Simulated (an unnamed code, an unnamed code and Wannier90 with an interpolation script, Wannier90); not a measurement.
# Settings in Wannier-interpolated G0W0: CaTiO3 (I4/mcm), part 3 of 4

How do the Wannier model and the GW settings move the interpolated bands of CaTiO3 (I4/mcm)?

Wannier90 4.0.3; maximally localised Wannier functions from the overlaps of LDA states (plane waves, PAW). Known limits of the many-body steps: not at the basis limit; coarse k mesh.

So far. Step 6 (Wannier model on 8×8×8, by Wannier90): Near the gap the model misses directly solved bands by 0.3 meV r.m.s. and by 3 meV at most in the window tested. This tests the starting bands, not the corrections carried with them.

## Step 7: Wannier model on 8×8×8, by the program's own minimiser

This step: maximally localised Wannier functions, LDA, plane waves, PAW.

input.yaml

```yaml
crystal:
  lattice:
    - [-2.7492, 2.7492, 3.8914]
    - [2.7492, -2.7492, 3.8914]
    - [2.7492, 2.7492, -3.8914]
  atoms:
    - { symbol: Ca, position: [0.75, 0.25, 0.5] }
    - { symbol: Ca, position: [0.25, 0.75, 0.5] }
    - { symbol: Ti, position: [0.0, 0.0, 0.0] }
    - { symbol: Ti, position: [0.5, 0.5, 0.0] }
    - { symbol: O, position: [0.25, 0.25, 0.0] }
    - { symbol: O, position: [0.75, 0.75, 0.0] }
    - { symbol: O, position: [0.7284, 0.2284, 0.9568] }
    - { symbol: O, position: [0.2284, 0.2716, 0.5] }
    - { symbol: O, position: [0.2716, 0.7716, 0.0432] }
    - { symbol: O, position: [0.7716, 0.7284, 0.5] }
kpoints:
  mp_grid: { grid: [4, 4, 4] }
hamiltonian:
  xc: lda
scf:
  occupations: { method: fixed }
  n_extra_bands: 62
output:
  wannier:
    kmesh: [8, 8, 8]
    projections:
      - { species: O, l: s, shell: 2 }
      - { species: O, l: p, shell: 2 }
      - { species: Ti, l: d, shell: 3 }
    minimise: true
    write_hr: true
    seedname: w
    conv_tol: 1.0e-06
    max_iter: 20000
    stability_check: false
    disentanglement:
      window: [-8.76, 17.49]
      frozen_window: [-8.76, 12.04]
      conv_tol: 1.0e-08
```

Started as:

```console
$ dft run input.yaml --threads 8 --pin off --max-ram 18432MiB --backend cpu --events-out ev --progress --plain --runs-dir out
```

Numbers of over 12 decimals in the logs are rounded to 6 here.

The program printed:

```text
scf.n_extra_bands = 62 over 40 filled bands (N_el = 80.0): the run solves 102 bands
Engine: dft, aarch64-unknown-linux-gnu
Pseudopotentials: kind: paw
Pseudopotential: Ca, paw, valence charge 10, recommended cutoff 420 eV (normal), Ca.paw
Pseudopotential: Ti, paw, valence charge 12, recommended cutoff 420 eV (normal), Ti.paw
Pseudopotential: O, paw, valence charge 6, recommended cutoff 420 eV (normal), O.paw
Functional definition: SPW92
  exchange = slater_x
  correlation = pw_c
Crystal: 10 atoms, lattice volume = 117.646 Å³
Basis set: ecut = 420 eV, 2277 PW (Γ)
Bands: 102, of which v1, the nominal top of the filled ones, is band 40 counted from 1 (39 counted from 0)
Symmetry: 16 space group operations
Space group: I4/mcm (ITA 140), of the structure as read, at distance tolerance 4.9e-5 Å
k-points: 13 of 64
Non-local potential: Ca, projectors of the file, l = 0: 3, l = 1: 2, l = 2: 2
Non-local potential: Ti, projectors of the file, l = 0: 3, l = 1: 2, l = 2: 3, l = 3: 1
Non-local potential: O, projectors of the file, l = 0: 2, l = 1: 2, l = 2: 1
PAW form: soft (Blöchl's): semilocal exchange-correlation on the pseudo side does not see the compensation charge
PAW frozen core: Ca, regenerated for the run's functional, and the local potential with it (the file was generated under x = pbe(κ = 0.804, μ = 0.219515), c = pbe(β = 0.066725))
PAW frozen core: Ti, regenerated for the run's functional, and the local potential with it (the file was generated under x = pbe(κ = 0.804, μ = 0.219515), c = pbe(β = 0.066725))
[...]
E_core_change = 1.799761  (= ΣΔE_core)
  E_smearing   = -0.000000  (= −TS)
  E_closure    = -0.000000  (closes the sum)
  Σ components = -11794.417908   (vs F -11794.417908, Δ=0.00e0)
--- Band table (eV; the first three rows and the last of 13) ---
  k-point 0: bands = [... 36 lower, 8.1753, 8.4555, 8.5808, 8.5808, 10.4410, 10.4410, 10.4470, 12.6974, ... 58 higher]
  k-point 1: bands = [... 36 lower, 7.9114, 7.9646, 7.9704, 8.5654, 10.5097, 11.4818, 11.5058, 12.5404, ... 58 higher]
  k-point 2: bands = [... 36 lower, 6.8943, 7.8759, 7.8907, 8.5274, 10.5910, 12.3128, 12.3258, 12.3304, ... 58 higher]
  k-point 12: bands = [... 36 lower, 6.8809, 7.9211, 7.9211, 8.4661, 10.6200, 12.2822, 12.2822, 12.4746, ... 58 higher]
Wannier search: line search 1 of at most 20000: gauge-dependent spread (as the search counts it) 6.5923610 Å², largest recent change 3.3e-1 Å² against conv_tol 1.0e-6 Å², 0 stops escaped
Wannier search: line search 100 of at most 20000: gauge-dependent spread (as the search counts it) 5.8116040 Å², largest recent change 1.1e-4 Å² against conv_tol 1.0e-6 Å², 0 stops escaped
Wannier search: line search 200 of at most 20000: gauge-dependent spread (as the search counts it) 5.6685520 Å², largest recent change 6.6e-3 Å² against conv_tol 1.0e-6 Å², 0 stops escaped
Wannier search: line search 300 of at most 20000: gauge-dependent spread (as the search counts it) 4.5843269 Å², largest recent change 1.1e-2 Å² against conv_tol 1.0e-6 Å², 0 stops escaped
Wannier search: line search 400 of at most 20000: gauge-dependent spread (as the search counts it) 4.2735487 Å², largest recent change 5.9e-4 Å² against conv_tol 1.0e-6 Å², 0 stops escaped
Wannier search: line search 500 of at most 20000: gauge-dependent spread (as the search counts it) 4.2521691 Å², largest recent change 5.8e-5 Å² against conv_tol 1.0e-6 Å², 0 stops escaped
Wannier search: line search 600 of at most 20000: gauge-dependent spread (as the search counts it) 4.2505666 Å², largest recent change 4.9e-6 Å² against conv_tol 1.0e-6 Å², 0 stops escaped
[key lines of the parts left out:]
SCF converged after 8 iterations
Free energy (F): -11794.417908 eV
Fermi energy:    8.580814 eV
```

It took 46 s on 8 threads of Arm Neoverse V2, shared host; peak memory 2.9 GiB; 4 min of CPU time.

The column dr2 measures how far the density is from self-consistency, as an energy; F and HF (Harris–Foulkes) agree once it is small.

This step gave:

```yaml
gauge_invariant_spread: 22.35 Å²
diagonal_spread: 1.46e-4 Å²
off_diagonal_spread: 4.250 Å²
total_spread: 26.60 Å²
least_projectability: 0.8536
localisation_steps: 652
disentanglement_steps: 179
r_m_s_interpolation_error: 1.70e-4 eV
r_m_s_error_near_the_gap: 2.68e-4 eV
```

Near the gap the model misses directly solved bands by 0.3 meV r.m.s. and by 3 meV at most in the window tested. This tests the starting bands, not the corrections carried with them.

Frozen up to 3.46 eV; above it the model need not follow the bands. Electronic bands along the path, in eV, zero at the valence-band top; v1 is the highest filled band, c1 the lowest empty one:

```csv
point,v4,v3,v2,v1,c1,c2,c3,c4
Γ,-0.41,-0.13,0.00,0.00,1.86,1.86,1.86,4.14
halfway,-0.67,-0.62,-0.61,-0.02,1.93,2.90,2.92,3.97
X,-1.69,-0.71,-0.69,-0.06,2.01,3.73,3.74,3.75
halfway,-1.35,-1.07,-0.91,-0.19,2.33,3.58,3.74,3.74
P,-1.30,-1.30,-0.64,-0.64,2.99,2.99,3.74,3.74
halfway,-1.14,-1.14,-0.63,-0.63,3.08,3.08,3.58,3.58
N,-0.86,-0.86,-0.59,-0.59,3.29,3.29,3.36,3.36
halfway,-0.80,-0.38,-0.38,-0.20,2.37,2.47,2.48,4.08
Γ,-0.41,-0.13,0.00,0.00,1.86,1.86,1.86,4.14
halfway,-0.66,-0.57,-0.57,-0.12,1.95,2.91,2.91,4.05
M,-1.70,-0.66,-0.66,-0.12,2.04,3.70,3.70,3.89
halfway,-1.62,-0.89,-0.76,-0.17,2.20,3.65,3.66,3.87
S,-1.44,-1.20,-0.93,-0.31,2.58,3.48,3.54,3.85
jump to S0,-1.44,-1.20,-0.93,-0.31,2.58,3.48,3.54,3.85
halfway,-0.85,-0.60,-0.52,-0.25,2.49,2.63,2.85,3.83
Γ,-0.41,-0.13,0.00,0.00,1.86,1.86,1.86,4.14
jump to X,-1.69,-0.71,-0.69,-0.06,2.01,3.73,3.74,3.75
halfway,-1.33,-1.04,-0.92,-0.19,2.32,3.55,3.75,3.76
R,-1.30,-1.27,-0.64,-0.63,2.96,3.00,3.73,3.82
jump to G,-1.30,-1.27,-0.64,-0.63,2.96,3.00,3.73,3.82
halfway,-1.35,-1.02,-0.88,-0.23,2.35,3.52,3.70,3.84
M,-1.70,-0.66,-0.66,-0.12,2.04,3.70,3.70,3.89
```

The same for Kohn-Sham, solved directly:

```csv
point,v4,v3,v2,v1,c1,c2,c3,c4
Γ,-0.41,-0.13,0.00,0.00,1.86,1.86,1.86,4.11
X,-1.69,-0.71,-0.69,-0.06,2.01,3.73,3.74,3.75
P,-1.30,-1.30,-0.64,-0.64,2.99,2.99,3.74,3.74
N,-0.86,-0.86,-0.59,-0.59,3.29,3.29,3.36,3.36
Γ,-0.41,-0.13,0.00,0.00,1.86,1.86,1.86,4.11
M,-1.70,-0.66,-0.66,-0.12,2.04,3.70,3.70,3.89
S,-1.44,-1.20,-0.93,-0.31,2.58,3.48,3.54,3.83
S0,-1.44,-1.20,-0.93,-0.31,2.58,3.48,3.54,3.83
Γ,-0.41,-0.13,0.00,0.00,1.86,1.86,1.86,4.11
X,-1.69,-0.71,-0.69,-0.06,2.01,3.73,3.74,3.75
R,-1.30,-1.27,-0.64,-0.63,2.96,3.00,3.71,3.82
G,-1.30,-1.27,-0.64,-0.63,2.96,3.00,3.71,3.82
M,-1.70,-0.66,-0.66,-0.12,2.04,3.70,3.70,3.89
```

## Step 8: Wannier model on 4×4×4, by Wannier90

This step: maximally localised Wannier functions from the overlaps of LDA states (plane waves, PAW).

w.win

```
num_iter = 1200
conv_tol = 1.0e-8
conv_window = 5
dis_num_iter = 4000
dis_conv_tol = 1.0e-8
dis_mix_ratio = 0.7
write_hr = true
use_ws_distance = false
num_print_cycles = 50
! dft wannier90 interface
! projections by site (counted from 0) and shell: 4 2S, 5 2S, 6 2S, 7 2S, 8 2S, 9 2S, 4 2P, 5 2P, 6 2P, 7 2P, 8 2P, 9 2P, 2 3D, 3 3D
! states of the run's bands (counted from 1): 1-62
num_bands = 62
num_wann  = 34
dis_win_min = -8.76
dis_win_max = 17.49
dis_froz_min = -8.76
dis_froz_max = 12.04
guiding_centres = true
ws_search_size = 2 2 3

begin unit_cell_cart
Ang
                  -2.7492                   2.7492                   3.8914
                   2.7492                  -2.7492                   3.8914
                   2.7492                   2.7492                  -3.8914
end unit_cell_cart

begin atoms_frac
Ca                      0.75                     0.25                      0.5
Ca                      0.25                     0.75                      0.5
Ti                       0.0                      0.0                      0.0
Ti                       0.5                      0.5                      0.0
O                       0.25                     0.25                      0.0
O                       0.75                     0.75                      0.0
O                     0.7284                   0.2284                   0.9568
O                     0.2284                   0.2716                      0.5
O                     0.2716                   0.7716                   0.0432
O                     0.7716                   0.7284                      0.5
end atoms_frac

mp_grid = 4 4 4

[... the mesh's points ...]
```

Started as:

```console
$ OMP_NUM_THREADS=1 mpirun -n 8 wannier90.x w > wannier90.x.log
```

The program printed:

```text
[banner, memory and clock lines left out]
TEM
                                    ------

                              Lattice Vectors (Ang)
                    a_1    -2.749200   2.749200   3.891400
                    a_2     2.749200  -2.749200   3.891400
                    a_3     2.749200   2.749200  -3.891400

                   Unit Cell Volume:     117.64637  (Ang^3)

                        Reciprocal-Space Vectors (Ang^-1)
                    b_1     0.000000   1.142730   0.807317
                    b_2     1.142730   0.000000   0.807317
                    b_3     1.142730   1.142730   0.000000

 *----------------------------------------------------------------------------*
 |   Site       Fractional Coordinate          Cartesian Coordinate (Ang)     |
 +----------------------------------------------------------------------------+
 | ca   1   0.75000   0.25000   0.50000   |    0.00000   2.74920   1.94570    |
 | ca   2   0.25000   0.75000   0.50000   |    2.74920   0.00000   1.94570    |
 | ti   1   0.00000   0.00000   0.00000   |    0.00000   0.00000   0.00000    |
 | ti   2   0.50000   0.50000   0.00000   |    0.00000   0.00000   3.89140    |
 | o    1   0.25000   0.25000   0.00000   |    0.00000   0.00000   1.94570    |
 | o    2   0.75000   0.75000   0.00000   |    0.00000   0.00000   5.83710    |
 | o    3   0.72840   0.22840   0.95680   |    1.25583   4.00503   0.00000    |
 | o    4   0.22840   0.27160   0.50000   |    1.49337   1.25583   0.00000    |
 | o    5   0.27160   0.77160   0.04320   |    1.49337  -1.25583   3.89140    |
 | o    6   0.77160   0.72840   0.50000   |    1.25583   1.49337   3.89140    |
 *----------------------------------------------------------------------------*
                                ------------
[...]
Delta: O_D= -0.1995684E-06 O_OD= -0.3275819E-04 O_TOT= -0.3295776E-04 <-- DLTA
 Cycle:   1200
[...]
Sum of centres and spreads ( 21.993420, 21.997405, 81.716472 )    24.70054538

   1200    -0.170E-04     0.0059259699       24.7005453813      15.93  <-- CONV
        O_D=      0.0002063 O_OD=      3.0975139 O_TOT=     24.7005454 <-- SPRD
 Delta: O_D=  0.6141618E-06 O_OD= -0.1756456E-04 O_TOT= -0.1695040E-04 <-- DLTA
 Final State
[...]
WF centre and spread   33  (  0.000115, -0.000568,  3.891405 )     0.90035488
  WF centre and spread   34  (  0.000017,  0.000036,  3.891399 )     0.60345567
  Sum of centres and spreads ( 21.993420, 21.997405, 81.716472 )    24.70054538

         Spreads (Ang^2)       Omega I      =    21.602825193
        ================       Omega D      =     0.000206332
                               Omega OD     =     3.097513857
    Final Spread (Ang^2)       Omega Total  =    24.700545381

 Writing checkpoint file w.chk... done

 *---------------------------------------------------------------------------*
 |                               PLOTTING                                    |
 *---------------------------------------------------------------------------*

 All done: wannier90 exiting
```

Frozen up to 3.46 eV; above it the model need not follow the bands. The electronic bands at the labelled points (eV, zero at the valence-band top; v1 is the highest filled band, c1 the lowest empty one):

```csv
point,v4,v3,v2,v1,c1,c2,c3,c4
Γ,-0.41,-0.13,0.00,0.00,1.86,1.86,1.86,4.14
halfway,-0.67,-0.62,-0.61,-0.02,1.93,2.90,2.92,3.97
X,-1.69,-0.71,-0.69,-0.06,2.01,3.73,3.74,3.76
halfway,-1.35,-1.06,-0.91,-0.19,2.33,3.58,3.74,3.75
P,-1.30,-1.30,-0.64,-0.64,2.99,2.99,3.75,3.75
halfway,-1.14,-1.14,-0.63,-0.63,3.08,3.08,3.59,3.59
N,-0.86,-0.86,-0.59,-0.59,3.29,3.29,3.36,3.36
halfway,-0.80,-0.38,-0.38,-0.20,2.37,2.47,2.48,4.08
Γ,-0.41,-0.13,0.00,0.00,1.86,1.86,1.86,4.14
halfway,-0.66,-0.57,-0.57,-0.12,1.95,2.91,2.91,4.05
M,-1.70,-0.66,-0.66,-0.12,2.04,3.70,3.70,3.89
halfway,-1.61,-0.89,-0.76,-0.17,2.20,3.66,3.67,3.87
S,-1.44,-1.20,-0.93,-0.31,2.58,3.49,3.55,3.86
jump to S0,-1.44,-1.20,-0.93,-0.31,2.58,3.49,3.55,3.86
halfway,-0.85,-0.60,-0.52,-0.25,2.49,2.63,2.84,3.83
Γ,-0.41,-0.13,0.00,0.00,1.86,1.86,1.86,4.14
jump to X,-1.69,-0.71,-0.69,-0.06,2.01,3.73,3.74,3.76
halfway,-1.33,-1.04,-0.92,-0.19,2.32,3.55,3.76,3.77
R,-1.30,-1.27,-0.64,-0.63,2.96,3.00,3.74,3.82
jump to G,-1.30,-1.27,-0.64,-0.63,2.96,3.00,3.74,3.82
halfway,-1.35,-1.02,-0.88,-0.23,2.35,3.52,3.71,3.84
M,-1.70,-0.66,-0.66,-0.12,2.04,3.70,3.70,3.89
```

The same for Kohn-Sham, solved directly:

```csv
point,v4,v3,v2,v1,c1,c2,c3,c4
Γ,-0.41,-0.13,0.00,0.00,1.86,1.86,1.86,4.11
X,-1.69,-0.71,-0.69,-0.06,2.01,3.73,3.74,3.75
P,-1.30,-1.30,-0.64,-0.64,2.99,2.99,3.74,3.74
N,-0.86,-0.86,-0.59,-0.59,3.29,3.29,3.36,3.36
Γ,-0.41,-0.13,0.00,0.00,1.86,1.86,1.86,4.11
M,-1.70,-0.66,-0.66,-0.12,2.04,3.70,3.70,3.89
S,-1.44,-1.20,-0.93,-0.31,2.58,3.48,3.54,3.83
S0,-1.44,-1.20,-0.93,-0.31,2.58,3.48,3.54,3.83
Γ,-0.41,-0.13,0.00,0.00,1.86,1.86,1.86,4.11
X,-1.69,-0.71,-0.69,-0.06,2.01,3.73,3.74,3.75
R,-1.30,-1.27,-0.64,-0.63,2.96,3.00,3.71,3.82
G,-1.30,-1.27,-0.64,-0.63,2.96,3.00,3.71,3.82
M,-1.70,-0.66,-0.66,-0.12,2.04,3.70,3.70,3.89
```

The loop ended before it converged.

[end of part 3 of 4]

[Paths, hosts, dates, memory and timing lines, banners, echoed tables and standing remarks are left out of the program output.]

[Logs are printed without paths, hosts, clocks, repeated set-up lines and the standing remarks that a program may print on its own settings, such as how far it seeks lower states.]

[Runs of the session that timed out or met a known fault of the program may be left out.]

[Hosts, paths, dates, database ids (printed as entryN), source tags and the programs' standing remarks are cut or masked in the printed files.]
